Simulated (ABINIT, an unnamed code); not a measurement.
# Bi2O3 (R-3c): bands and cutoff in G0W0 with ABINIT, part 2 of 2

Aim: raise bands and screening cutoff together for Bi2O3 (R-3c) and follow gap.

ABINIT 10.8.3; PBEsol and many-body steps on it, plane waves. Known limits of the many-body steps: not at the basis limit; no spin-orbit coupling; coarse k mesh.

So far. Step 3 (Screening, 2×2×2 mesh, 109 bands, screening to 76.2 eV): Local fields lower ε∞ by 9 %. On a Γ-centred mesh this coarse the value itself is usually too large, while a short band sum pulls it down. Step 4 (109 bands, 76.2 eV): The gap on the mesh goes from 2.38 eV to 3.08 eV, a correction of +0.70 eV.

### Step 6. 212 bands, 141.5 eV

This step: G0W0 on PBEsol, plane waves, norm-conserving pseudopotentials.

run.abi

```
acell 3*1.0 Angstrom
rprim 
  3.168184929186 1.829152421708 4.617593938700
  -3.168184929186 1.829152421708 4.617593938700
  0.000000000000 -3.658304843416 4.617593938700
ntypat 2
znucl 83 8
natom 10
typat 1 1 1 1 2 2 2 2 2 2
xred 
  0.865141990000 0.865141990000 0.865141990000
  0.634858010000 0.634858010000 0.634858010000
  0.365141990000 0.365141990000 0.365141990000
  0.134858010000 0.134858010000 0.134858010000
  0.502239760000 0.997760240000 0.250000000000
  0.250000000000 0.502239760000 0.997760240000
  0.997760240000 0.250000000000 0.502239760000
  0.002239760000 0.750000000000 0.497760240000
  0.750000000000 0.497760240000 0.002239760000
  0.497760240000 0.002239760000 0.750000000000
pp_dirpath "pseudos"
pseudos "Bi.upf, O.upf"
ecut 42
ngkpt 2 2 2
nshiftk 1
shiftk 0 0 0
kptopt 1
chksymbreak 0
istwfk *1
occopt 1
irdwfk 1
optdriver 4
nband 212
gwcalctyp 0
ecutsigx 42
symsigma 1
nkptgw 3
kptgw 
  0.0000000000 0.0000000000 0.0000000000
  0.5000000000 0.5000000000 0.0000000000
  0.5000000000 0.5000000000 0.5000000000
bdgw 
  63 66
  63 66
  63 66
ecuteps 5.2
irdscr 1
ppmodel 1
indata_prefix "in"
outdata_prefix "out"
tmpdata_prefix "tmp"
```

On the command line:

```sh
$ OMP_NUM_THREADS=1 mpirun -n 8 abinit run.abi > log
```

Numbers of over 12 decimals in the logs are rounded to 6 here.

The program printed:

```text
.Version 10.8.3 of ABINIT. v10.8.2 released Aug 2026.

 Symmetries : space group R-3 c (#167); Bravais hR (rhombohedral)
[... echo of the input left out ...]
== DATASET  1 ==================================================================
-   mpi_nproc: 8, omp_nthreads: 1 (-1 if OMP is not activated)

--- !DatasetInfo
iteration_state: {dtset: 1, }
dimensions: {natom: 10, nkpt: 4, mband: 212, nsppol: 1, nspinor: 1, nspden: 1, mpw: 14120, }
cutoff_energies: {ecut:  42.0, pawecutdg:  -1.0, }
electrons: {nelect:   1.28000000E+02, charge:   0.00000000E+00, occopt:   1.00000000E+00, tsmear:   1.00000000E-02, }

 SIGMA: Calculation of the GW corrections

 Based on a program developped by R.W. Godby, V. Olevano, G. Onida, and L. Reining.
 Incorporated in ABINIT by V. Olevano, G.-M. Rignanese, and M. Torrent.
.Using double precision arithmetic ; gwpc =  8

[... cell and pseudopotentials left out ...]
--------------------------------------------------------------------------------

 ==== K-mesh for the wavefunctions ====
 Number of points in the irreducible wedge :     4
[... list of points left out ...]
 Together with 12 symmetry operations and time-reversal symmetry
 yields     8 points in the full Brillouin Zone.

 ==== Q-mesh for screening function ====
 Number of points in the irreducible wedge :     4
[... list of points left out ...]
 Together with 12 symmetry operations and time-reversal symmetry
 yields     8 points in the full Brillouin Zone.

 vcoul_init : cutoff-mode = AUXILIARY_FUNCTION
 q-points for optical limit:   1
     1)      0.000010    0.000020    0.000030
 setmesh: FFT mesh size selected  =    72x   72x   72
          total number of points  =       373248

 Number of electrons calculated from density =  128.0000; Expected =  128.0000
[...]
number of plane-waves for wavefunctions         14101
 number of bands                                   212
 number of q-points in IBZ                           4
 number of frequencies                               2
 number of real frequencies                          1
 number of imag frequencies                          1

 matrix elements of self-energy operator (all in [eV])

 Perturbative Calculation

--- !SelfEnergy_ee
iteration_state: {dtset: 1, }
kpoint     : [   0.000,    0.000,    0.000, ]
spin       : 1
KS_gap     :    3.367
QP_gap     :    4.034
Delta_QP_KS:    0.667
data: !SigmaeeData |
     Band     E0 <VxcDFT>   SigX SigC(E0)      Z dSigC/dE  Sig(E)    E-E0       E
       63   7.460 -19.087 -22.818   4.208   0.780  -0.282 -18.715   0.372   7.831
       64   7.954 -19.880 -23.532   4.252   0.777  -0.287 -19.414   0.466   8.420
       65  11.320 -13.601  -9.271  -2.967   0.831  -0.203 -12.468   1.133  12.454
[...]
--- !SelfEnergy_ee
iteration_state: {dtset: 1, }
kpoint     : [   0.500,    0.500,    0.000, ]
spin       : 1
KS_gap     :    2.783
QP_gap     :    3.342
Delta_QP_KS:    0.560
data: !SigmaeeData |
     Band     E0 <VxcDFT>   SigX SigC(E0)      Z dSigC/dE  Sig(E)    E-E0       E
[...]
--- !SelfEnergy_ee
iteration_state: {dtset: 1, }
kpoint     : [   0.500,    0.500,    0.500, ]
spin       : 1
KS_gap     :    2.762
QP_gap     :    3.392
Delta_QP_KS:    0.629
data: !SigmaeeData |
     Band     E0 <VxcDFT>   SigX SigC(E0)      Z dSigC/dE  Sig(E)    E-E0       E
[...]
65  10.425 -13.500  -9.462  -2.800   0.834  -0.199 -12.467   1.033  11.459
       66  10.425 -13.500  -9.462  -2.800   0.834  -0.199 -12.467   1.033  11.459

== END DATASET(S) ==============================================================
================================================================================

 -outvars: echo values of variables after computation  --------
           etotal      0.0000000000E+00
            nband         212
             nkpt           4
          spgroup         167
 [... the other variables as echoed above ...]

 Calculation completed.
```

This step gave:

```yaml
g0w0_gap_on_the_points_computed: 2.912 eV
starting_gap_on_the_mesh: 2.379 eV
k_of_the_valence_top: 0, 0, 0
k_of_the_conduction_bottom: 0.5, 0.5, 0
z_at_the_valence_top: 0.777
z_at_the_conduction_bottom: 0.827
least_direct_g0w0_gap_on_the_computed_points: 3.343 eV
```

Against G0W0 in ABINIT (2×2×2 mesh, 109 bands, screening to 76.2 eV, Godby-Needs plasmon pole), the gap moves by −0.169 eV.

### Step 7. Screening, 2×2×2 mesh, 428 bands, screening to 217.7 eV

This step: RPA screening on PBEsol, plane waves, norm-conserving pseudopotentials.

run.abi, as its differences from that of step 6:

```diff
@@ -31,19 +31,8 @@
 irdwfk 1
-optdriver 4
-nband 212
-gwcalctyp 0
-ecutsigx 42
-symsigma 1
-nkptgw 3
-kptgw 
-  0.0000000000 0.0000000000 0.0000000000
-  0.5000000000 0.5000000000 0.0000000000
-  0.5000000000 0.5000000000 0.5000000000
-bdgw 
-  63 66
-  63 66
-  63 66
-ecuteps 5.2
-irdscr 1
-ppmodel 1
+optdriver 3
+nband 428
+ecuteps 8
+inclvkb 2
+awtr 1
+symchi 1
 indata_prefix "in"
```

The program printed:

```text
.Version 10.8.3 of ABINIT. v10.8.2 released Aug 2026.

 Symmetries : space group R-3 c (#167); Bravais hR (rhombohedral)
[... echo of the input left out ...]
== DATASET  1 ==================================================================
-   mpi_nproc: 8, omp_nthreads: 1 (-1 if OMP is not activated)

--- !DatasetInfo
iteration_state: {dtset: 1, }
dimensions: {natom: 10, nkpt: 4, mband: 428, nsppol: 1, nspinor: 1, nspden: 1, mpw: 14120, }
cutoff_energies: {ecut:  42.0, pawecutdg:  -1.0, }
[...]
--------------------------------------------------------------------------------
[... chi0 elements left out ...]
 For q-point:  0.000010 0.000020 0.000030
  dielectric constant =   6.8936
  dielectric constant without local fields =   7.8872

  Average fulfillment of the sum rule on Im[epsilon] for q-point    1 :     75.17  [%]
[... wings left out ...]
  q-point number  2        q = ( 0.500000, 0.000000, 0.000000) [r.l.u.]
--------------------------------------------------------------------------------
[... chi0 elements left out ...]
  Average fulfillment of the sum rule on Im[epsilon] for q-point    2 :     79.51  [%]

 [... 2 further q-points ...]
```

This step gave:

```
ε∞ with local fields, on this mesh, along the program's q direction : 6.894
the same without local fields                                       : 7.887
plasma frequency                                                    : 33.16 eV
plane waves in the screening matrix                                 : 1127
```

### Step 8. 428 bands, 217.7 eV

This step: G0W0 on PBEsol, plane waves, norm-conserving pseudopotentials.

run.abi, as its differences from that of step 7:

```diff
@@ -31,8 +31,19 @@
 irdwfk 1
-optdriver 3
+optdriver 4
 nband 428
+gwcalctyp 0
+ecutsigx 42
+symsigma 1
+nkptgw 3
+kptgw 
+  0.0000000000 0.0000000000 0.0000000000
+  0.5000000000 0.5000000000 0.0000000000
+  0.5000000000 0.5000000000 0.5000000000
+bdgw 
+  63 66
+  63 66
+  63 66
 ecuteps 8
-inclvkb 2
-awtr 1
-symchi 1
+irdscr 1
+ppmodel 1
 indata_prefix "in"
```

The program printed:

```text
.Version 10.8.3 of ABINIT. v10.8.2 released Aug 2026.

 Symmetries : space group R-3 c (#167); Bravais hR (rhombohedral)
[... echo of the input left out ...]
== DATASET  1 ==================================================================
-   mpi_nproc: 8, omp_nthreads: 1 (-1 if OMP is not activated)

--- !DatasetInfo
iteration_state: {dtset: 1, }
dimensions: {natom: 10, nkpt: 4, mband: 428, nsppol: 1, nspinor: 1, nspden: 1, mpw: 14120, }
cutoff_energies: {ecut:  42.0, pawecutdg:  -1.0, }
[...]
Band     E0 <VxcDFT>   SigX SigC(E0)      Z dSigC/dE  Sig(E)    E-E0       E
[...]
65  10.425 -13.500  -9.462  -3.179   0.833  -0.201 -12.785   0.715  11.141
       66  10.425 -13.500  -9.462  -3.179   0.833  -0.201 -12.785   0.715  11.141

== END DATASET(S) ==============================================================
================================================================================

 -outvars: echo values of variables after computation  --------
           etotal      0.0000000000E+00
            nband         428
             nkpt           4
          spgroup         167
 [... the other variables as echoed above ...]

 Calculation completed.
```

This step gave:

| Property | Result |
| --- | --- |
| G0W0 gap on the points computed | 2.938 eV |
| starting gap on the mesh | 2.379 eV |
| k of the valence top | 0, 0, 0 |
| k of the conduction bottom | 0.5, 0.5, 0 |
| least direct G0W0 gap on the computed points | 3.365 eV |

Against G0W0 in ABINIT (2×2×2 mesh, 212 bands, screening to 141.5 eV, Godby-Needs plasmon pole), the gap moves by +0.026 eV.

### Step 9. Side by side

| run | mesh | bands | screening cutoff (eV) | DFT gap (eV) | gap on the mesh (eV) | direct (eV) | ε∞ used |
| --- | --- | --- | --- | --- | --- | --- | --- |
| 109 bands, 76.2 eV | 2×2×2 | 109 | 76.2 | 2.379 | 3.081 | 3.468 | 6.96 |
| 212 bands, 141.5 eV | 2×2×2 | 212 | 141.5 | 2.379 | 2.912 | 3.343 | 6.92 |
| 428 bands, 217.7 eV | 2×2×2 | 428 | 217.7 | 2.379 | 2.938 | 3.365 | 6.89 |

### Step 10. Results

| Property | Result |
| --- | --- |
| 109 bands, 76.2 eV | 3.081 eV |
| 212 bands, 141.5 eV | 2.912 eV |
| 428 bands, 217.7 eV | 2.938 eV |
| known limits | not at the basis limit; no spin-orbit coupling; coarse k mesh |

**Reading.** From the first rung to the last the gap moves by −0.14 eV. The gap turns back along the series, so no limit is drawn from it. In the G0W0 runs levels were corrected at 3 k points alone, so a gap called «on the mesh» is the least over those, and an edge elsewhere would be missed. A denser mesh or path gives a starting gap of 2.19 eV: the GW mesh misses a band edge, so its gaps are not the fundamental one. The 2×2×2 mesh is coarse for this cell, which bears on the long-range parts of exchange and screening. Where an edge is built on 6p states of lead, bismuth or thallium, scalar-relativistic gaps usually stand too wide, by a few tenths to over one eV. The many-body steps are scalar-relativistic: spin-orbit coupling is not in them.

[Paths, hosts, dates, memory and timing lines, banners, echoed tables and standing remarks are left out of the program output.]

[Logs are printed without paths, hosts, clocks, repeated set-up lines and the standing remarks that a program may print on its own settings, such as how far it seeks lower states.]

[Runs of the session that timed out or met a known fault of the program may be left out.]

[Hosts, paths, dates, database ids (printed as entryN), source tags and the programs' standing remarks are cut or masked in the printed files.]

[G0W0 gaps are taken among the corrected bands and points alone; a level outside them can change the order at an edge.]

[Where the unnamed code stands beside ABINIT at settings called matched, ABINIT's density can come from a denser mesh and the files from another edition; pairs whose starting gaps differed by over 0.03 eV were left out, so agreement reads better than it is.]
